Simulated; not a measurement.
# RbBr (Pm-3m): converging a phonon calculation, part 2 of 4

How do the frequencies of RbBr (Pm-3m) move with q mesh, k mesh and cutoff?

DFT LDA, scalar-relativistic, plane waves, PAW; PAW set soft_1.

So far, highest frequency on the path or at a solved wavevector (cm⁻¹): step 3 (response at finite wavevector) 130; step 4 (q mesh 2×2×2) 130. The relaxed cell has a = 3.968 Å (conventional setting).

**6. Another q mesh, k-mesh 12×12×12, q mesh 6×6×6**

The q mesh is changed to 6×6×6, to see how far the force constants must reach; the k mesh is 12×12×12, against 8×8×8 in the base run, so that the q mesh divides it.

input.yaml reads:

```yaml
crystal:
  lattice:
    - [3.9678063062, 0.0, 0.0]
    - [0.0, 3.9678063062, 0.0]
    - [0.0, 0.0, 3.9678063062]
  atoms:
    - { symbol: Rb, position: [0.0, 0.0, 0.0] }
    - { symbol: Br, position: [0.5, 0.5, 0.5] }
kpoints:
  mp_grid: { grid: [12, 12, 12] }
hamiltonian:
  xc: lda
  pseudopotentials: { kind: paw, paw: { folder: soft_1 }, xc_functional: pbe }
scf:
  occupations: { method: fixed }
output:
  eigenvalues: true
phonons:
  method: dfpt
  qmesh: [6, 6, 6]
  temperatures: { t_max: 1000, t_step: 50 }
  qpath:
    path:
      - [[0.0, 0.0, 0.0], [0.0, 0.5, 0.0], [0.5, 0.5, 0.0], [0.0, 0.0, 0.0], [0.5, 0.5, 0.5], [0.0, 0.5, 0.0]]
      - [[0.5, 0.5, 0.5], [0.5, 0.5, 0.0]]
    npoints: 10
  non_analytic_term:
    high_frequency_dielectric_tensor: [[3.1666, 0.0, 0.0], [0.0, 3.1666, 0.0], [0.0, 0.0, 3.1666]]
    born_effective_charges:
      - { species: Rb, tensor: [[1.2285, 0.0, 0.0], [0.0, 1.2285, 0.0], [0.0, 0.0, 1.2285]] }
      - { species: Br, tensor: [[-1.2285, 0.0, 0.0], [0.0, -1.2285, 0.0], [0.0, 0.0, -1.2285]] }
    source: "zone-centre run at this cell"
```

The run is started by

```
$ dft run input.yaml --threads 4 --pin off --max-ram 10240MiB --backend cpu --events-out ev --progress --plain --runs-dir out
```

Numbers of over 12 decimals in the logs are rounded to 6 here.

The program printed:

```text
[...]
Crystal: 2 atoms, lattice volume = 62.467 Å³
Basis set: ecut = 420 eV, 1213 PW (Γ), exchange–correlation on 54×54×54 points (8 copies of the dense FFT grid, shifted against one another)
Bands: 12, of which v1, the nominal top of the filled ones, is band 8 counted from 1 (7 counted from 0)
Symmetry: 48 space group operations
k-points: 84 of 1728
[...]
k-point 83: bands = [... 4 lower, -5.6567, 1.8131, 1.8131, 1.8131, 11.9045, 11.9045, 11.9045, 13.3002]
[...]
ASR residual: 1.980e-5 → 0.000e0 eV/Å²; symmetrization residual: 3.617e-6 eV/Å²
  ASR residual per site (eV/Å²): 1.98e-5 6.29e-6
  Γ frequencies (cm⁻¹): 0.00 0.00 0.00 88.58 88.58 88.58
--- Phonons (arbitrary-q DFPT): 20 irreducible q on the 6×6×6 mesh ---
[...]
interpolated dispersion: 63 rows × 6 modes
[...]
[key lines of the parts left out:]
SCF converged after 9 iterations
Free energy (F): -5868.152743 eV
Fermi energy:    3.515069 eV
```

It took 13 min on 4 threads of Arm Neoverse V1, shared host; peak memory 2.6 GiB; 52 min of CPU time.

Frequencies (cm⁻¹) solved at each irreducible wavevector; negative means imaginary. Frequencies by wavevector, by row:

| q in reciprocal lattice units | star | mode 1 | mode 2 | mode 3 | mode 4 | mode 5 | mode 6 |
| --- | --- | --- | --- | --- | --- | --- | --- |
| 0 0 0 | 1 | 0 | 0 | 0 | 88.6 | 88.6 | 88.6 |
| 0 0 0.1667 | 6 | 22 | 22 | 43.1 | 85.3 | 85.3 | 127.9 |
| 0 0 0.3333 | 6 | 42.6 | 42.6 | 76.1 | 76.1 | 78.7 | 120 |
| 0 0 -0.5 | 3 | 57.6 | 57.6 | 64.8 | 64.8 | 103.8 | 104.6 |
| 0 0.1667 0.1667 | 12 | 29.5 | 35.3 | 55.6 | 82.2 | 93.1 | 117.8 |
| 0 0.1667 0.3333 | 24 | 44.2 | 49.8 | 73.6 | 81.5 | 85.7 | 110.8 |
| 0 0.1667 -0.5 | 12 | 56.6 | 62.7 | 63.4 | 72.4 | 99.1 | 103.2 |
| 0 0.3333 0.3333 | 12 | 49 | 57.6 | 66.9 | 84.7 | 94.9 | 101.3 |
| 0 0.3333 -0.5 | 12 | 54.6 | 60.4 | 66.3 | 70.7 | 100.8 | 103.2 |
| 0 -0.5 -0.5 | 3 | 53.6 | 58.8 | 64.8 | 64.8 | 104.9 | 104.9 |
| 0.1667 0.1667 0.1667 | 8 | 41 | 41 | 62.5 | 90.2 | 90.2 | 109.1 |
| 0.1667 0.1667 0.3333 | 24 | 51.4 | 53.5 | 81.9 | 82.1 | 84.2 | 104.4 |
| 0.1667 0.1667 -0.5 | 12 | 61 | 63.8 | 70.1 | 73.6 | 95.5 | 101.7 |
| 0.1667 0.3333 0.3333 | 24 | 58.1 | 60.8 | 75.7 | 82.7 | 93.7 | 98.8 |
| 0.1667 0.3333 -0.5 | 24 | 61.3 | 68.4 | 68.9 | 74.5 | 98.3 | 101.2 |
| 0.1667 -0.5 -0.5 | 6 | 61.7 | 67.5 | 67.5 | 70.8 | 102.7 | 102.7 |
| 0.3333 0.3333 0.3333 | 8 | 68.5 | 68.5 | 73.7 | 92.4 | 92.4 | 93.2 |
| 0.3333 0.3333 -0.5 | 12 | 69 | 72.3 | 74.7 | 86.8 | 94.5 | 97.7 |
| 0.3333 -0.5 -0.5 | 6 | 74.4 | 74.4 | 74.4 | 86.3 | 96.8 | 96.8 |
| -0.5 -0.5 -0.5 | 1 | 79.7 | 79.7 | 79.7 | 92 | 92 | 92 |

The mean frequency is 76.3 cm⁻¹, +0.0 cm⁻¹ against the base run, whose k mesh differs too.

**7. Side by side**

Times are for 4 threads of Arm Neoverse V1, shared host. The runs compared:

| no. | q mesh | k-mesh | mean frequency (cm⁻¹) | zero-point energy per atom (meV) | lowest frequency on the path (cm⁻¹) | time | memory (GiB) |
| --- | --- | --- | --- | --- | --- | --- | --- |
| 1 | 2×2×2 | 8×8×8 | 75.9 | 14.11 | 0 | 19 s | 0.56 |
| 2 | 3×3×3 | 9×9×9 | 76.3 | 14.18 | 0 | 44 s | 0.89 |
| 3 | 6×6×6 | 12×12×12 | 76.3 | 14.2 | 0 | 13 min | 2.6 |

The runs together. Table of phonon density of states by wavenumber; read off at these points; values in 1/cm⁻¹/cell:

| wavenumber (cm⁻¹) | 2×2×2, 8×8×8 | 3×3×3, 9×9×9 | 6×6×6, 12×12×12 |
| --- | --- | --- | --- |
| 5.0 | 1.5e-4 | 1.4e-4 | 1.4e-4 |
| 10.0 | 9.0e-4 | 8.6e-4 | 8.0e-4 |
| 15.0 | 0.00225 | 0.00217 | 0.00204 |
| 20.0 | 0.00450 | 0.00414 | 0.00396 |
| 25.0 | 0.00734 | 0.00682 | 0.00653 |
| 30.0 | 0.0114 | 0.0104 | 0.0101 |
| 35.0 | 0.0168 | 0.0154 | 0.0150 |
| 40.0 | 0.0240 | 0.0222 | 0.0217 |
| 45.0 | 0.0339 | 0.0320 | 0.0315 |
| 50.0 | 0.0494 | 0.0472 | 0.0468 |
| 55.0 | 0.0917 | 0.0893 | 0.0896 |
| 60.0 | 0.0836 | 0.0817 | 0.0820 |
| 65.0 | 0.114 | 0.119 | 0.117 |
| 70.0 | 0.120 | 0.119 | 0.116 |
| 72.5 | 0.136 | 0.131 | 0.135 |
| 73.5 | 0.128 | 0.136 | 0.137 |
| 75.0 | 0.107 | 0.115 | 0.116 |
| 80.0 | 0.0837 | 0.0919 | 0.0932 |
| 85.0 | 0.0685 | 0.0700 | 0.0687 |
| 90.0 | 0.0618 | 0.0691 | 0.0705 |
| 95.0 | 0.0968 | 0.105 | 0.113 |
| 100.0 | 0.113 | 0.114 | 0.105 |
| 102.5 | 0.149 | 0.149 | 0.146 |
| 105.0 | 0.0405 | 0.0491 | 0.0439 |
| 110.0 | 0.0190 | 0.0187 | 0.0187 |
| 115.0 | 0.0136 | 0.0134 | 0.0134 |
| 120.0 | 0.0101 | 0.00974 | 0.00974 |
| 125.0 | 0.00661 | 0.00627 | 0.00631 |
| 130.0 | 3.3e-4 | 3.9e-4 | 4.1e-4 |

The runs together, line C_V. C_V against temperature; values in J/mol-atom/K:

| temperature (K) | 2×2×2, 8×8×8 | 3×3×3, 9×9×9 | 6×6×6, 12×12×12 |
| --- | --- | --- | --- |
| 0 | 0 | 0 | 0 |
| 50 | 16.9 | 16.9 | 16.9 |
| 100 | 22.5 | 22.5 | 22.5 |
| 150 | 23.8 | 23.8 | 23.8 |
| 200 | 24.3 | 24.3 | 24.3 |
| 250 | 24.5 | 24.5 | 24.5 |
| 300 | 24.6 | 24.6 | 24.6 |
| 350 | 24.7 | 24.7 | 24.7 |
| 400 | 24.8 | 24.8 | 24.8 |
| 450 | 24.8 | 24.8 | 24.8 |
| 500 | 24.8 | 24.8 | 24.8 |
| 550 | 24.9 | 24.9 | 24.9 |
| 600 | 24.9 | 24.9 | 24.9 |
| 650 | 24.9 | 24.9 | 24.9 |
| 700 | 24.9 | 24.9 | 24.9 |
| 750 | 24.9 | 24.9 | 24.9 |
| 800 | 24.9 | 24.9 | 24.9 |
| 850 | 24.9 | 24.9 | 24.9 |
| 900 | 24.9 | 24.9 | 24.9 |
| 950 | 24.9 | 24.9 | 24.9 |
| 1000 | 24.9 | 24.9 | 24.9 |

**8. Another k mesh, k-mesh 2×2×2, q mesh 2×2×2**

The k mesh is changed to 2×2×2 on a small fixed q mesh, to find the coarsest that serves.

input.yaml, the sections that differ from step 6:

```yaml
kpoints:
  mp_grid: { grid: [2, 2, 2] }
phonons:
  method: dfpt
  dielectric: true
  rigid_motions: translations
  qmesh: [2, 2, 2]
  temperatures: { t_max: 1000, t_step: 50 }
  qpath:
    path:
      - [[0.0, 0.0, 0.0], [0.0, 0.5, 0.0], [0.5, 0.5, 0.0], [0.0, 0.0, 0.0], [0.5, 0.5, 0.5], [0.0, 0.5, 0.0]]
      - [[0.5, 0.5, 0.5], [0.5, 0.5, 0.0]]
    npoints: 10
# crystal, hamiltonian, scf, output: as in step 6
```

The program printed:

```text
[...]
Crystal: 2 atoms, lattice volume = 62.467 Å³
Basis set: ecut = 420 eV, 1213 PW (Γ), exchange–correlation on 54×54×54 points (8 copies of the dense FFT grid, shifted against one another)
Bands: 12, of which v1, the nominal top of the filled ones, is band 8 counted from 1 (7 counted from 0)
Symmetry: 48 space group operations
k-points: 6 of 8 (irreducible under 8 space group operations)
[...]
SCF iter   1: F=—  HF=-5868.294844 eV  |F-HF|=—  |Δ(HF+E_count)|=         —  Δρ=2.97e-2  dr2=1.03e0  ethr=3.10e-3  ⟨swp⟩=4.8  Hψ=390  notcnv=0  defer=8
[...]
SCF iter   8: F=-5867.831999 eV  HF=-5867.831999 eV  |F-HF|=2.73e-12  |Δ(HF+E_count)|=  9.46e-11  Δρ=1.16e-7  dr2=5.40e-12  ethr=1.00e-12  ⟨swp⟩=8.3  Hψ=470  notcnv=0
SCF 1 converged in 8 iterations: F = -5867.831999 eV  dr2 = 5.40e-12
[...]
DFPT response loops at Γ: preconditioner auto → none (the input reference at scf.mixing.eps_inf says where Resta's filter doesn't serve); β = 0.50; Broyden in place of MSR1
── the response to a field inside a basis, on 6×6×6 k-points: an SCF that follows is theirs, and a resumed run solves both again ──
Bands: 9, of which v1, the nominal top of the filled ones, is band 8 counted from 1 (7 counted from 0)
k-points: 10 of 216
[...]
Eigensolver: Dense (10 Hₖ)
SCF iter   1: F=—  HF=-5868.160681 eV  |F-HF|=—  |Δ(HF+E_count)|=         —  Δρ=4.19e-3  dr2=2.28e-2  ethr=1.00e-1
[...]
SCF iter   5: F=-5868.153122 eV  HF=-5868.153122 eV  |F-HF|=1.95e-8  |Δ(HF+E_count)|=   4.36e-7  Δρ=8.03e-6  dr2=3.67e-8  ethr=2.99e-8
SCF 1 converged in 5 iterations: F = -5868.153122 eV  dr2 = 3.67e-8
[...]
WARN: field response: ε∞ stands inside a basis, on 6×6×6 points; the force constants stand on the 2×2×2 k-mesh, whose period is 7.87 times the interband length at k = (0.0000, 0.0000, 0.0000), direct gap 4.142 eV, under 14: take them and everything formed from them as unconverged, and compare with a denser kpoints.mp_grid
[...]
SCF converged after 8 iterations
Free energy (F): -5867.831999 eV
[...]
Internal energy: -5867.831999 eV  (E = F + TS)
E sigma→0 (E₀):  -5867.831999 eV
Fermi energy:    3.679000 eV
[...]
--- Band table (eV; the first three rows and the last of 6) ---
  k-point 0: bands = [... 4 lower, -5.3847, 3.5159, 3.5159, 3.5159, 7.6575, 8.6696, 8.6696, 13.6404]
  k-point 1: bands = [... 4 lower, -5.3072, 1.5003, 3.3637, 3.3637, 10.1064, 10.9245, 11.5768, 12.0503]
  k-point 2: bands = [... 4 lower, -5.2561, 2.4434, 2.4434, 3.6790, 8.5404, 9.6016, 11.3788, 11.3788]
  k-point 5: bands = [... 4 lower, -5.7113, 1.9408, 1.9408, 1.9408, 11.9236, 11.9236, 11.9236, 13.3370]
--- Phonons (Γ-DFPT): 2 representative perturbations + reference, on 6 of 8 k-points (Σ response iterations 5) ---
  k mesh reduced under 8 symmetry operations, with k and −k counted as one. Each operation leaves every solved perturbation unchanged. A smaller set is not considered because the run solves the response to a homogeneous field
  ASR residual: 1.145e-4 → 0.000e0 eV/Å²; symmetrization residual: 1.051e-5 eV/Å²
  ASR residual per site (eV/Å²): 1.14e-4 4.88e-5
  Γ frequencies (cm⁻¹): 0.00 0.00 0.00 66.03 66.03 66.03
  ε∞ (high-frequency dielectric tensor):
        3.165297     0.000000     0.000000
        0.000000     3.165297     0.000000
        0.000000     0.000000     3.165297
  ε⁰ (static dielectric tensor: ions relaxed, cell fixed):
        9.747818    -0.000000    -0.000000
       -0.000000     9.747818     0.000000
       -0.000000     0.000000     9.747818
  ε⁰ − ε∞ (ionic part):
        6.582521    -0.000000    -0.000000
       -0.000000     6.582521     0.000000
       -0.000000     0.000000     6.582521
  softest optical mode at Γ: 66.03 cm⁻¹; the repairs (sum rule, projections) moved no ω² at Γ by more than (0.76 cm⁻¹)²
  Born effective charges Z* (e; rows j = field, columns β = displacement):
    site 0:
         1.22668    0.00000    0.00000
        -0.00000    1.22668    0.00000
        -0.00000    0.00000    1.22668
    site 1:
        -1.22668   -0.00000    0.00000
         0.00000   -1.22668    0.00000
         0.00000    0.00000   -1.22668
  Z* charge neutrality: 4.004e-3 e pre-enforcement
  solved inside a basis spanned on kpoints, on 6×6×6 k-points, its susceptibility summed on 8×8×8: ε∞ is read to err by 9.7e-3, Z* by 4.8e-2 e (field_mesh: kpoints solves on kpoints); Z* is corrected for what the basis lacks
  optical modes at Γ without the LO–TO term, one row a degenerate level:
      ω (cm⁻¹)  modes    IR ((D/Å)²/amu)
         66.03      3             2.5219
  optical modes at Γ + LO–TO along q̂ = [1.0000, 0.0000, 0.0000]:
      ω (cm⁻¹)  modes    IR ((D/Å)²/amu)
         66.03      2             1.6813
        115.88      1             0.8406
  optical modes at Γ + LO–TO along q̂ = [0.0000, 1.0000, 0.0000]:
      ω (cm⁻¹)  modes    IR ((D/Å)²/amu)
         66.03      2             1.6813
        115.88      1             0.8406
  optical modes at Γ + LO–TO along q̂ = [0.0000, 0.0000, 1.0000]:
      ω (cm⁻¹)  modes    IR ((D/Å)²/amu)
         66.03      2             1.6813
        115.88      1             0.8406
--- Phonons (arbitrary-q DFPT): 4 irreducible q on the 2×2×2 mesh ---
[...]
interpolated dispersion: 63 rows × 6 modes
[...]
zero-point energy: 0.022551 eV/cell   skipped modes (ω ≤ 0): 39, of them read as no rigid motion or as one in doubt: 36 (2.131e-1 modes/cell left out, lowest -46.47 cm⁻¹)   left out of the sums: 3.56e-2 of the cell's modes: C_V's classical limit lies that fraction below 3 k_B per atom; for a crystal, a wire or a layer, F and S can be off by more, and a phonons.interpolated_qmesh denser along its periods is the remedy for the sampling
```

The job ended after 6.7 s (4 threads; peak memory 0.39 GiB; 22 s of CPU time).

The run finished; it serves as a test, and its numbers are not taken as the result.

**9. Another k mesh, k-mesh 4×4×4, q mesh 2×2×2**

The k mesh is changed to 4×4×4 on a small fixed q mesh, to find the coarsest that serves.

input.yaml, as its differences from that of step 8:

```diff
@@ -9,3 +9,3 @@
 kpoints:
-  mp_grid: { grid: [2, 2, 2] }
+  mp_grid: { grid: [4, 4, 4] }
 hamiltonian:
```

The program printed:

```text
[...]
Crystal: 2 atoms, lattice volume = 62.467 Å³
Basis set: ecut = 420 eV, 1213 PW (Γ), exchange–correlation on 54×54×54 points (8 copies of the dense FFT grid, shifted against one another)
Bands: 12, of which v1, the nominal top of the filled ones, is band 8 counted from 1 (7 counted from 0)
Symmetry: 48 space group operations
k-points: 18 of 64 (irreducible under 8 space group operations, time reversal used)
[...]
SCF iter   1: F=—  HF=-5868.716693 eV  |F-HF|=—  |Δ(HF+E_count)|=         —  Δρ=3.28e-2  dr2=1.34e0  ethr=3.10e-3  ⟨swp⟩=6.0  Hψ=1207  notcnv=0  defer=25
[...]
SCF iter   8: F=-5868.147957 eV  HF=-5868.147957 eV  |F-HF|=1.82e-11  |Δ(HF+E_count)|=  8.06e-10  Δρ=2.29e-7  dr2=2.82e-11  ethr=1.00e-12  ⟨swp⟩=9.9  Hψ=1578  notcnv=0
SCF 1 converged in 8 iterations: F = -5868.147957 eV  dr2 = 2.82e-11
[...]
Bands: 9, of which v1, the nominal top of the filled ones, is band 8 counted from 1 (7 counted from 0)
k-points: 10 of 216
[...]
Eigensolver: Dense (10 Hₖ)
SCF iter   1: F=—  HF=-5868.152424 eV  |F-HF|=—  |Δ(HF+E_count)|=         —  Δρ=1.41e-4  dr2=2.52e-5  ethr=1.00e-1
[...]
SCF iter   4: F=-5868.152416 eV  HF=-5868.152416 eV  |F-HF|=1.67e-9  |Δ(HF+E_count)|=   5.04e-8  Δρ=4.21e-6  dr2=6.63e-9  ethr=9.90e-10
SCF 1 converged in 4 iterations: F = -5868.152416 eV  dr2 = 6.63e-9
[...]
SCF converged after 8 iterations
Free energy (F): -5868.147957 eV
[...]
Internal energy: -5868.147957 eV  (E = F + TS)
E sigma→0 (E₀):  -5868.147957 eV
Fermi energy:    3.520286 eV
[...]
--- Band table (eV; the first three rows and the last of 18) ---
  k-point 0: bands = [... 4 lower, -5.3315, 3.3654, 3.3654, 3.3654, 7.6268, 8.6649, 8.6649, 13.6529]
  k-point 1: bands = [... 4 lower, -5.2923, 2.2082, 3.2926, 3.2926, 9.0747, 9.1730, 10.1923, 13.4294]
  k-point 2: bands = [... 4 lower, -5.2523, 1.3887, 3.2154, 3.2154, 10.1283, 10.8867, 11.5298, 11.9940]
  k-point 17: bands = [... 4 lower, -5.6587, 1.8171, 1.8171, 1.8171, 11.9050, 11.9050, 11.9050, 13.3013]
[...]
ASR residual: 7.370e-4 → 0.000e0 eV/Å²; symmetrization residual: 4.699e-6 eV/Å²
  ASR residual per site (eV/Å²): 7.37e-4 5.39e-5
  Γ frequencies (cm⁻¹): 0.00 0.00 0.00 88.22 88.22 88.22
  ε∞ (high-frequency dielectric tensor):
        3.164598    -0.000000     0.000000
       -0.000000     3.164598     0.000000
        0.000000     0.000000     3.164598
  ε⁰ (static dielectric tensor: ions relaxed, cell fixed):
        6.851510    -0.000000    -0.000000
       -0.000000     6.851510     0.000000
       -0.000000     0.000000     6.851510
  ε⁰ − ε∞ (ionic part):
        3.686911    -0.000000    -0.000000
       -0.000000     3.686911     0.000000
       -0.000000     0.000000     3.686911
[...]
Born effective charges Z* (e; rows j = field, columns β = displacement):
    site 0:
         1.22653    0.00000    0.00000
        -0.00000    1.22653    0.00000
        -0.00000    0.00000    1.22653
    site 1:
        -1.22653   -0.00000    0.00000
         0.00000   -1.22653    0.00000
         0.00000    0.00000   -1.22653
  Z* charge neutrality: 4.980e-3 e pre-enforcement
[...]
optical modes at Γ without the LO–TO term, one row a degenerate level:
      ω (cm⁻¹)  modes    IR ((D/Å)²/amu)
         88.22      3             2.5213
  optical modes at Γ + LO–TO along q̂ = [1.0000, 0.0000, 0.0000]:
      ω (cm⁻¹)  modes    IR ((D/Å)²/amu)
         88.22      2             1.6809
        129.81      1             0.8404
  optical modes at Γ + LO–TO along q̂ = [0.0000, 1.0000, 0.0000]:
      ω (cm⁻¹)  modes    IR ((D/Å)²/amu)
         88.22      2             1.6809
        129.81      1             0.8404
  optical modes at Γ + LO–TO along q̂ = [0.0000, 0.0000, 1.0000]:
      ω (cm⁻¹)  modes    IR ((D/Å)²/amu)
         88.22      2             1.6809
        129.81      1             0.8404
--- Phonons (arbitrary-q DFPT): 4 irreducible q on the 2×2×2 mesh ---
[...]
interpolated dispersion: 63 rows × 6 modes
[...]
```

Run time: 9.3 s. Hardware: 4 threads; peak memory 0.42 GiB.

The run finished; it serves as a test, and its numbers are not taken as the result.

**10. Another k mesh, k-mesh 6×6×6, q mesh 2×2×2**

The k mesh is changed to 6×6×6 on a small fixed q mesh, to find the coarsest that serves.

input.yaml, as its differences from that of step 9:

```diff
@@ -9,3 +9,3 @@
 kpoints:
-  mp_grid: { grid: [4, 4, 4] }
+  mp_grid: { grid: [6, 6, 6] }
 hamiltonian:
```

The program printed:

```text
[...]
Crystal: 2 atoms, lattice volume = 62.467 Å³
Basis set: ecut = 420 eV, 1213 PW (Γ), exchange–correlation on 54×54×54 points (8 copies of the dense FFT grid, shifted against one another)
Bands: 12, of which v1, the nominal top of the filled ones, is band 8 counted from 1 (7 counted from 0)
Symmetry: 48 space group operations
k-points: 40 of 216 (irreducible under 8 space group operations, time reversal used)
[...]
optical modes at Γ + LO–TO along q̂ = [0.0000, 1.0000, 0.0000]:
      ω (cm⁻¹)  modes    IR ((D/Å)²/amu)
         88.56      2             1.6809
        130.04      1             0.8404
  optical modes at Γ + LO–TO along q̂ = [0.0000, 0.0000, 1.0000]:
      ω (cm⁻¹)  modes    IR ((D/Å)²/amu)
         88.56      2             1.6809
        130.04      1             0.8404
--- Phonons (arbitrary-q DFPT): 4 irreducible q on the 2×2×2 mesh ---
[...]
interpolated dispersion: 63 rows × 6 modes
[...]
[key lines of the parts left out:]
SCF converged after 8 iterations
Free energy (F): -5868.152591 eV
Fermi energy:    3.515329 eV
```

Run time: 15 s. Hardware: 4 threads; peak memory 0.49 GiB.

Frequencies (cm⁻¹) solved at each irreducible wavevector; negative means imaginary. Frequencies by wavevector, by row:

| q in reciprocal lattice units | star | mode 1 | mode 2 | mode 3 | mode 4 | mode 5 | mode 6 |
| --- | --- | --- | --- | --- | --- | --- | --- |
| 0 0 0 | 1 | 0 | 0 | 0 | 88.6 | 88.6 | 88.6 |
| 0 0 -0.5 | 3 | 57.6 | 57.6 | 64.8 | 64.8 | 103.8 | 104.6 |
| 0 -0.5 -0.5 | 3 | 53.6 | 58.7 | 64.8 | 64.8 | 104.9 | 104.9 |
| -0.5 -0.5 -0.5 | 1 | 79.7 | 79.7 | 79.7 | 91.9 | 91.9 | 91.9 |

The highest optical mode at the zone centre (no LO-TO term) is 88.6 cm⁻¹, -0.0 cm⁻¹ against the base run.

**11. Another k mesh, q mesh 2×2×2**

The k mesh is changed to 8×8×8 on a small fixed q mesh, to find the coarsest that serves.

input.yaml, as its differences from that of step 10:

```diff
@@ -9,3 +9,3 @@
 kpoints:
-  mp_grid: { grid: [6, 6, 6] }
+  mp_grid: { grid: [8, 8, 8] }
 hamiltonian:
```

The program printed:

```text
[...]
Crystal: 2 atoms, lattice volume = 62.467 Å³
Basis set: ecut = 420 eV, 1213 PW (Γ), exchange–correlation on 54×54×54 points (8 copies of the dense FFT grid, shifted against one another)
Bands: 12, of which v1, the nominal top of the filled ones, is band 8 counted from 1 (7 counted from 0)
Symmetry: 48 space group operations
k-points: 75 of 512 (irreducible under 8 space group operations, time reversal used)
[...]
optical modes at Γ + LO–TO along q̂ = [0.0000, 1.0000, 0.0000]:
      ω (cm⁻¹)  modes    IR ((D/Å)²/amu)
         88.58      2             1.6863
        130.14      1             0.8431
  optical modes at Γ + LO–TO along q̂ = [0.0000, 0.0000, 1.0000]:
      ω (cm⁻¹)  modes    IR ((D/Å)²/amu)
         88.58      2             1.6863
        130.14      1             0.8431
--- Phonons (arbitrary-q DFPT): 4 irreducible q on the 2×2×2 mesh ---
[...]
interpolated dispersion: 63 rows × 6 modes
[...]
[key lines of the parts left out:]
SCF converged after 8 iterations
Free energy (F): -5868.152734 eV
Fermi energy:    3.515087 eV
```

The job ended after 25 s (4 threads; peak memory 0.58 GiB).

The highest optical mode at the zone centre (no LO-TO term) is 88.6 cm⁻¹, +0.0 cm⁻¹ against the base run.

(Continued in part 3 of 4.)

[Logs are printed without paths, hosts, clocks, repeated set-up lines and the standing remarks that a program may print on its own settings, such as how far it seeks lower states.]

[Hosts, paths, dates, database ids (printed as entryN), source tags and the programs' standing remarks are cut or masked in the printed files.]
